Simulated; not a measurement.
**Lattice dynamics of Ce (Fm-3m, 1 atom in the cell)**

Aim: the vibrations of Ce (Fm-3m, 1 atom in the cell), their spectra, and whether the structure is stable.

Program: an electronic-structure code. Level of theory: DFT PBEsol, scalar-relativistic, plane waves, PAW. Results are calculated unless marked as measured.

## (1) Starting point

Symmetry: Fm-3m, No. 225, cubic system. The conventional cell has a = 5.161 Å, b = 5.161 Å, c = 5.161 Å, α = 90.00°, β = 90.00°, γ = 90.00°. Ce has 12 Ce at 3.65 Å nearest.

## (2) Coarse relaxation

The start is far from rest, so a relaxation with loose tolerances brings it close first.

input.yaml reads:

```yaml
crystal:
  lattice:
    - [0.0, 2.5806, 2.5806]
    - [2.5806, 0.0, 2.5806]
    - [2.5806, 2.5806, 0.0]
  atoms:
    - { symbol: Ce, position: [0.0, 0.0, 0.0] }
kpoints:
  mp_grid: { grid: [6, 6, 6] }
hamiltonian:
  xc: pbesol
scf:
  occupations: { method: gaussian, width: 0.1 }
output:
  forces: true
  stress: true
  eigenvalues: true
relax:
  adjacent_minimum: "off"
  f_tol: 0.05
  max_steps: 80
  cell: { stress_tol: 0.5 }
```

Run with:

```bash
$ dft run input.yaml --threads 4 --pin off --max-ram 14336MiB --backend cpu --events-out ev --progress --plain --runs-dir out
```

Numbers of over 12 decimals in the logs are rounded to 6 here.

Log:

```text
The last accepted step is kept in <dir> (removed where the run ends without a failure and the disk answers)
band count auto-derived: 16 (N_el = 12.0; filled up to band 6; 10 by the electrons, moments and atoms)
Engine: dft, aarch64-unknown-linux-gnu
Pseudopotentials: kind: paw
Pseudopotential: Ce, paw, valence charge 12, recommended cutoff 420 eV (normal), Ce.paw
Functional definition: PBEsol
[...]
--- Relaxed structure (5 steps of the walk, 5 accepted, 1 SCFs on fresh bases) ---
  F+E_penalty+E_count = -6484.89686340 eV   max|allowed force component| = 0.000e0 eV/Å   (the final SCF, on the basis selected at the relaxed cell)
  cell:  # Å, volume = 24.0864 Å³
    - [0, 2.292173, 2.292173]
    - [2.292173, 0, 2.292173]
    - [2.292173, 2.292173, 0]
  atoms:
    - { symbol: Ce, position: [0.0, 0.0, 0.0] }
[key lines of the parts left out:]
SCF converged after 6 iterations
Free energy (F): -6484.896863 eV
Fermi energy:    18.012404 eV
P = ⅓ Tr σ = -0.1663 GPa (-1.663 kbar)
```

The job ended after 1.3 s (4 threads of Arm Neoverse V2, shared host; peak memory 0.28 GiB; 3.7 s of CPU time).

This run has no spin polarisation, although Ce can carry a moment.

Relaxation path:

```
step  energy less that of the first step (eV)  largest force component (eV/Å)  pressure (GPa)  volume (Å³)
   1                                   0.0000                          0.0000           -8.88        34.37
   2                                  -0.2395                          0.0000           -6.81        29.59
   3                                  -0.3726                          0.0000           -2.41        25.27
   4                                  -0.3799                          0.0000            1.50        23.40
   5                                  -0.3826                          0.0000           -0.16        24.09
  6*                                  -0.3821                          0.0000           -0.17        24.09
```

Relaxation steps marked * repeat the geometry before them on a plane-wave basis chosen anew for their cell, so energy and pressure can jump there.

```
conventional cell, symmetrised  before  after   change
                         a (Å)   5.161  4.584  -11.2 %
                         b (Å)   5.161  4.584  -11.2 %
                         c (Å)   5.161  4.584  -11.2 %
              volume (Å³/atom)   34.37  24.09  -29.9 %
```

Final coordinates:

```cif
data_structure
_symmetry_space_group_name_H-M 'P 1'
_symmetry_Int_Tables_number 1
_cell_length_a 3.2416
_cell_length_b 3.2416
_cell_length_c 3.2416
_cell_angle_alpha 60.000
_cell_angle_beta 60.000
_cell_angle_gamma 60.000
_cell_volume 24.09
loop_
_atom_site_label
_atom_site_type_symbol
_atom_site_fract_x
_atom_site_fract_y
_atom_site_fract_z
_atom_site_occupancy
Ce1 Ce 0.00000 0.00000 0.00000 1
```

Numbers from this step:

```yaml
pressure: -0.1663 GPa
volume_per_atom: 24.09 Å³
gap_on_the_k_mesh: 0 eV
```

In this step the volume went from 34.37 to 24.09 Å³/atom.

## (3) Bringing the structure to rest

The cell and atoms are relaxed, since residual forces and stress would shift the frequencies.

input.yaml, the sections that differ from step 2:

```yaml
crystal:
  lattice:
    - [0.0, 2.2921728499, 2.2921728499]
    - [2.2921728499, 0.0, 2.2921728499]
    - [2.2921728499, 2.2921728499, 0.0]
  atoms:
    - { symbol: Ce, position: [0.0, 0.0, 0.0] }
kpoints:
  mp_grid: { grid: [16, 16, 16] }
relax:
  adjacent_minimum: "off"
  f_tol: 0.005
  max_steps: 80
  cell: { stress_tol: 0.05 }
# hamiltonian, scf, output: as in step 2
```

Log:

```text
[...]
Crystal: 1 atoms, lattice volume = 24.086 Å³
Basis set: ecut = 420 eV, 459 PW (Γ), exchange–correlation on 48×48×48 points (8 copies of the dense FFT grid, shifted against one another)
Bands: 16, of which v1, the nominal top of the filled ones, is band 6 counted from 1 (5 counted from 0)
Symmetry: 48 space group operations
[...]
k-points: 145 of 4096
[...]
k-point 144: bands = [... 2 lower, 0.0434, 1.0249, 16.7174, 18.0607, 18.0607, 18.2544, 18.8488, 18.8488, ... 6 higher]
--- Relaxed structure (2 steps of the walk, 2 accepted, 1 SCFs on fresh bases) ---
[...]
cell:  # Å, volume = 24.0481 Å³
    - [0, 2.290957, 2.290957]
    - [2.290957, 0, 2.290957]
    - [2.290957, 2.290957, 0]
  atoms:
    - { symbol: Ce, position: [0.0, 0.0, 0.0] }
[key lines of the parts left out:]
SCF converged after 7 iterations
Free energy (F): -6484.852590 eV
Fermi energy:    18.083360 eV
P = ⅓ Tr σ = 0.0031 GPa (0.031 kbar)
```

Elapsed: 2.5 s, on 4 threads; peak memory 0.36 GiB; 8.7 s of CPU time.

Little changed from the start: no atom moved by 0.005 Å and no cell edge by 0.1 %.

Numbers from this step:

| Item | Value |
| --- | --- |
| pressure | 0.003066 GPa |
| volume per atom | 24.05 Å³ |

In this step the volume went from 24.09 to 24.05 Å³/atom.

## (4) Tight relaxation

Phonons need a cell at rest on their own settings, so the relaxation is repeated with tight tolerances on forces and stress on the k mesh and occupations of the first response run.

input.yaml, the sections that differ from step 3:

```yaml
crystal:
  lattice:
    - [0.0, 2.2909571276, 2.2909571276]
    - [2.2909571276, 0.0, 2.2909571276]
    - [2.2909571276, 2.2909571276, 0.0]
  atoms:
    - { symbol: Ce, position: [0.0, 0.0, 0.0] }
scf:
  occupations: { method: methfessel_paxton, width: 0.2 }
relax:
  adjacent_minimum: "off"
  f_tol: 0.001
  max_steps: 60
  cell: { stress_tol: 0.01 }
# kpoints, hamiltonian, output: as in step 3
```

Log:

```text
[...]
Crystal: 1 atoms, lattice volume = 24.048 Å³
Basis set: ecut = 420 eV, 459 PW (Γ), exchange–correlation on 48×48×48 points (8 copies of the dense FFT grid, shifted against one another)
Bands: 16, of which v1, the nominal top of the filled ones, is band 6 counted from 1 (5 counted from 0)
[... 1 set-up line as in the run before ...]
[...]
k-points: 145 of 4096
[...]
k-point 144: bands = [... 2 lower, 0.0762, 1.0620, 16.7541, 18.0950, 18.0950, 18.2874, 18.8829, 18.8829, ... 6 higher]
--- Relaxed structure (2 steps of the walk, 2 accepted, 1 SCFs on fresh bases) ---
[...]
cell:  # Å, volume = 23.9983 Å³
    - [0.0, 2.289376, 2.289376]
    - [2.289376, 0, 2.289376]
    - [2.289376, 2.289376, 0]
  atoms:
    - { symbol: Ce, position: [0.0, 0.0, 0.0] }
[key lines of the parts left out:]
SCF converged after 4 iterations
Free energy (F): -6484.845937 eV
Fermi energy:    18.123644 eV
P = ⅓ Tr σ = 0.0068 GPa (0.068 kbar)
```

Elapsed: 3 s, on 4 threads; peak memory 0.34 GiB.

Little changed from the start: no atom moved by 0.005 Å and no cell edge by 0.1 %.

This step gave:

* pressure: 0.006750 GPa
* volume per atom: 24.00 Å³

The forces vanish by symmetry and the pressure is 0.007 GPa, within the tolerances set. The cell now holds 24.00 Å³/atom.

## (5) Response at finite wavevector

Stability and thermal properties need the whole zone. Linear response on a 4×4×4 q mesh gives force constants as far as a supercell of that size would.

input.yaml reads:

```yaml
crystal:
  lattice:
    - [0.0, 2.2893756458, 2.2893756458]
    - [2.2893756458, 0.0, 2.2893756458]
    - [2.2893756458, 2.2893756458, 0.0]
  atoms:
    - { symbol: Ce, position: [0.0, 0.0, 0.0] }
kpoints:
  mp_grid: { grid: [16, 16, 16] }
hamiltonian:
  xc: pbesol
scf:
  occupations: { method: methfessel_paxton, width: 0.2 }
output:
  eigenvalues: true
phonons:
  method: dfpt
  qmesh: [4, 4, 4]
  temperatures: { t_max: 1000, t_step: 50 }
  qpath:
    path:
      - [[0.0, 0.0, 0.0], [0.5, 0.0, 0.5], [0.625, 0.25, 0.625]]
      - [[0.375, 0.375, 0.75], [0.0, 0.0, 0.0], [0.5, 0.5, 0.5], [0.5, 0.25, 0.75], [0.5, 0.0, 0.5]]
    npoints: 10
```

Log:

```text
[...]
Crystal: 1 atoms, lattice volume = 23.998 Å³
Basis set: ecut = 420 eV, 459 PW (Γ), exchange–correlation on 48×48×48 points (8 copies of the dense FFT grid, shifted against one another)
Bands: 16, of which v1, the nominal top of the filled ones, is band 6 counted from 1 (5 counted from 0)
[... 1 set-up line as in the run before ...]
k-points: 145 of 4096
[...]
SCF iter   1: F=—  HF=-6488.867785 eV  |F-HF|=—  |Δ(HF+E_count)|=         —  Δρ=2.71e-1  dr2=1.14e1  ethr=3.10e-3  ⟨swp⟩=4.9  Hψ=12719  notcnv=0
[...]
SCF iter  13: F=-6484.845937 eV  HF=-6484.845937 eV  |F-HF|=3.64e-12  |Δ(HF+E_count)|=  2.18e-11  S|Δr|=    0.00e0  Δρ=1.99e-7  dr2=3.00e-12  ethr=1.00e-12  ⟨swp⟩=10.1  Hψ=12803  notcnv=0
SCF 1 converged in 13 iterations: F = -6484.845937 eV  dr2 = 3.00e-12
[...]
NSCF: frozen V_eff on 145 k-points
[...]
DFPT response loops at q = (0, 0, 0) (fractional): preconditioner auto → Kerker (q_TF=auto, 2.431 Å⁻¹) (partly filled bands, converged f_vac=0.006); β = 1.00, the filter's whole step (`scf.mixing.beta` (0.50) is not read by the response loops under this deck's `scf.mixing.preconditioner`; to damp them name `kerker` or `kerker_dos`, under which they read `scf.mixing.beta`, and type it under 1.00, their step now; both keys bind the ground state too); Broyden in place of MSR1
[...]
SCF converged after 13 iterations
[...]
Free energy (F): -6484.845937 eV
[...]
Internal energy: -6484.850439 eV  (E = F + TS)
E sigma→0 (E₀):  -6484.847063 eV
Entropy (-TS):   0.004502 eV (4.502 meV/atom)
Fermi energy:    18.123644 eV
[...]
--- Band table (eV; the first three rows and the last of 145) ---
  k-point 0: bands = [... 2 lower, 2.5462, 2.5462, 15.4808, 17.7871, 18.5073, 18.5073, 18.5073, 19.3955, ... 6 higher]
  k-point 1: bands = [... 2 lower, 2.5273, 2.5273, 15.6868, 17.7201, 18.4876, 18.5139, 18.5139, 19.2278, ... 6 higher]
  k-point 2: bands = [... 2 lower, 2.4741, 2.4741, 16.1837, 17.6106, 18.4310, 18.5341, 18.5341, 19.0237, ... 6 higher]
  k-point 144: bands = [... 2 lower, 0.0762, 1.0620, 16.7541, 18.0950, 18.0950, 18.2874, 18.8829, 18.8829, ... 6 higher]
--- Phonons (Γ-DFPT): 1 representative perturbation + reference (Σ response iterations 4) ---
  ASR residual: 4.048e-6 → 0.000e0 eV/Å²; symmetrization residual: 1.940e-11 eV/Å²
  ASR residual per site (eV/Å²): 4.05e-6
  Γ frequencies (cm⁻¹): 0.00 0.00 0.00
--- Phonons (arbitrary-q DFPT): 8 irreducible q on the 4×4×4 mesh ---
  q = [0.0000, 0.0000, 0.0000] (star 1, of the zone-centre solve; hermiticity 7.64e-8, symmetrization 4.79e-6): 0.00 0.00 0.00
  q = [0.0000, 0.0000, 0.2500] (star 8, 1 solved perturbation on 2176 of 4096 k-point pairs; hermiticity 2.52e-13, symmetrization 1.42e-12): 44.79 44.79 102.02
[...]
q = [0.0000, 0.2500, 0.2500] (star 6, 2 solved perturbations in 1808 linear systems a pass and spin channel, the states on 1160 of 4096 k-point pairs; hermiticity 5.52e-14, symmetrization 2.24e-13): 67.99 67.99 97.84
[...]
sum rule: each row above includes the acoustic sum rule's correction from the zone centre's row sums; it moved no ω² by more than (0.09 cm⁻¹)²
  mesh force constants: q→R imaginary residual 0.00e0; ASR residual 4.048e-6 → 0.000e0 eV/Å²; symmetrization residual 6.217e-15 eV/Å²
  interpolated dispersion: 62 rows × 3 modes
  density of states and harmonic sums: on the 24×24×24 q-mesh, interpolated from the force constants of a 4×4×4 supercell (no non-analytic term)
  largest difference from the sums on the solved wave vectors: F 8.65e-3 eV, S 1.27e-5 and C_V 4.02e-6 eV/K
  zero-point energy: 0.016944 eV/cell   skipped modes (ω ≤ 0): 3   left out of the sums: 7.23e-5 of the cell's modes: C_V's classical limit lies that fraction below 3 k_B per atom; for a crystal, a wire or a layer, F and S can be off by more, and a phonons.interpolated_qmesh denser along its periods is the remedy for the sampling
```

It took 3.5 min on 4 threads; peak memory 3.8 GiB; 13 min of CPU time.

The column dr2 measures how far the density is from self-consistency, as an energy; F and HF (Harris–Foulkes) agree once it is small.

Numbers from this step:

* sum-rule residual before enforcement: 4.05e-6 eV/Å²
* lowest frequency on the path: 0 cm⁻¹
* highest frequency on the path or at a solved wavevector: 136.6 cm⁻¹
* mean frequency: 91.1 cm⁻¹
* Debye temperature (second moment): 177 K
* logarithmic mean frequency: 86.2 cm⁻¹
* lowest mode on the q mesh (acoustic modes at Γ apart): 39.97 cm⁻¹
* zero-point energy per atom: 16.94 meV
* heat capacity at 300 K: 24.51 J/(mol atoms K)
* vibrational entropy at 300 K: 47.19 J/(mol atoms K)

Frequencies (cm⁻¹) solved at each irreducible wavevector; negative means imaginary. Frequencies by wavevector, by row:

```
q in reciprocal lattice units  star  mode 1  mode 2  mode 3
                        0 0 0     1       0       0       0
                     0 0 0.25     8    44.8    44.8     102
                     0 0 -0.5     4      40      40   128.2
                  0 0.25 0.25     6      68      68    97.8
                  0 0.25 -0.5    24    66.9   102.9     131
                 0 0.25 -0.25    12    66.6   103.6   124.4
                  0 -0.5 -0.5     3    64.8    64.8   125.9
              0.25 -0.5 -0.25     6   108.6   114.7   114.7
```

Interpolated from a 4×4×4 q mesh. Phonon branches along the path, in cm⁻¹:

| point | branch 1 | branch 2 | branch 3 |
| --- | --- | --- | --- |
| Γ | 0 | 0 | 0 |
| halfway | 68 | 68 | 98 |
| X | 65 | 65 | 126 |
| halfway | 66 | 89 | 127 |
| U | 68 | 121 | 127 |
| jump to K | 68 | 121 | 127 |
| halfway | 56 | 83 | 106 |
| Γ | 0 | 0 | 0 |
| halfway | 45 | 45 | 102 |
| L | 40 | 40 | 128 |
| halfway | 72 | 97 | 137 |
| W | 109 | 115 | 115 |
| halfway | 86 | 90 | 127 |
| X | 65 | 65 | 126 |

The phonon branches as a text plot (rows in cm⁻¹):

```
    134 |                  **                      ******
    128 |           *******  **                 ***          ****
    122 |         **      **                  **         *  *
    117 |        *       *  *  *                         ***
    111 |       *                            *          * **
    105 |               *    ** *                      * * *
    100 |      *                            *         *     *
     94 |                      * *                           *
     88 |              *                   *         *  *
     83 |    **                 *                             *
     77 |                         **                   *      *
     71 |       ****  *    **    *        *         * *        *
     65 |   *  *    *******  ***                     *          *
     60 |    **                                    *
     54 |                       * ***               *
     48 |   *                            *   **   **
     43 |  *                     *          *  ****
     37 |  *                        *      *
     31 |                         **      *
     26 |                            *  *
     20 | *                         **   *
     14 |                               *
      9 |                            *
      3 |*                            **
         Γ           X  U|K            Γ         L        W     X
```

Tetrahedra on a 24×24×24 mesh, mean over bins of 2 cm-1. Interpolated from a 4×4×4 q mesh. Table of phonon density of states by wavenumber; read off at these points:

```csv
wavenumber (cm⁻¹),phonon density of states (1/cm⁻¹/cell)
1.0,0
5.0,3.0e-5
11.0,2.5e-4
15.0,5.0e-4
19.0,8.5e-4
25.0,0.00156
29.0,0.00221
33.0,0.00298
39.0,0.00471
43.0,0.00905
47.0,0.0172
53.0,0.0226
57.0,0.0253
61.0,0.0285
67.0,0.0462
69.0,0.0628
71.0,0.0553
77.0,0.0362
81.0,0.0309
85.0,0.0280
91.0,0.0251
95.0,0.0245
99.0,0.0244
105.0,0.0244
109.0,0.0249
113.0,0.0256
119.0,0.0218
123.0,0.0279
127.0,0.0805
133.0,0.0440
137.0,0.00821
```

Second derivatives of the energy by pair, one row for each kind of neighbour of each atom listed. Each entry sums the pair over the periodic images of the supercell that the q mesh stands for, and in a polar crystal it holds the long-range dipole part too. Force constants by pair, by row:

```
atom  neighbour  distance (Å)  third of the trace (eV/Å²)  along the pair's line (eV/Å²)
 Ce1     itself             0                       4.694                              –
 Ce1         Ce         3.238                     -0.3597                         -1.289
 Ce1         Ce         4.579                     -0.0388                        -0.0823
 Ce1         Ce         5.608                      0.0385                         0.1363
 Ce1         Ce         6.475                     -0.2285                        -0.4593
 Ce1         Ce          7.24                      0.0225                         0.0071
```

Harmonic thermodynamic functions per atom, from the density of states. Interpolated from a 4×4×4 q mesh. Thermodynamic functions, by row:

| T (K) | F_vib (meV/atom) | S (J/mol-atom/K) | C_V (J/mol-atom/K) |
| --- | --- | --- | --- |
| 0 | 16.94 | 0 | 0 |
| 50 | 15.51 | 8.618 | 14.61 |
| 100 | 7.55 | 21.42 | 21.46 |
| 200 | -23.7 | 37.34 | 23.99 |
| 300 | -67.83 | 47.19 | 24.51 |
| 400 | -120.6 | 54.27 | 24.7 |
| 500 | -179.8 | 59.79 | 24.79 |
| 600 | -244.2 | 64.32 | 24.83 |
| 700 | -312.9 | 68.15 | 24.86 |
| 800 | -385.3 | 71.47 | 24.88 |
| 900 | -460.9 | 74.4 | 24.89 |
| 1000 | -539.4 | 77.02 | 24.9 |

Harmonic mean-square displacement, third of the trace. Interpolated from a 4×4×4 q mesh. Mean square displacements, by row:

```
T (K)  Ce1 U_eq (Å²)
    0        0.00149
  100        0.00334
  300        0.00929
  600        0.01843
```

Symmetry leaves 8 wavevectors to solve. The lowest mode among them, the acoustic zeros apart, lies at q = (0, 0, -0.5) and is real, 40.0 cm⁻¹.

## (6) Outcome

| Item | Value |
| --- | --- |
| space group after relaxation (within 0.01 Å) | Fm-3m |
| volume per atom | 24.0 Å³ |
| electronic character | no gap on this mesh |
| lowest mode on the q mesh (acoustic modes at Γ apart) | 40.0 cm⁻¹ |
| highest frequency on the path or at a solved wavevector | 137 cm⁻¹ |
| zero-point energy per atom | 16.9 meV |
| heat capacity at 300 K | 24.5 J/(mol atoms K) |
| vibrational entropy at 300 K | 47.2 J/(mol atoms K) |
| Debye temperature (second moment) | 177 K |
| imaginary modes on the 4×4×4 q mesh | none |

What this shows: The structure is a minimum as far as tested: no mode is imaginary at the 8 irreducible wavevectors of the 4×4×4 mesh, and the softest away from the acoustic zeros lies at 40 cm⁻¹. With no gap, or one that is small against the smearing, the frequencies hang on the k mesh and the smearing, most of all near Kohn anomalies. The phonon runs are without spin polarisation, although Ce often carries a moment. The 4f shell is treated without a U, so valence and screening may be off. Spin-orbit coupling is left out, which can matter for the heavy elements here. These are harmonic frequencies at zero temperature: anharmonic shifts, linewidths and thermal expansion are left out.

[Logs are printed without paths, hosts, clocks, repeated set-up lines and the standing remarks that a program may print on its own settings, such as how far it seeks lower states.]

[Hosts, paths, dates, database ids (printed as entryN), source tags and the programs' standing remarks are cut or masked in the printed files.]
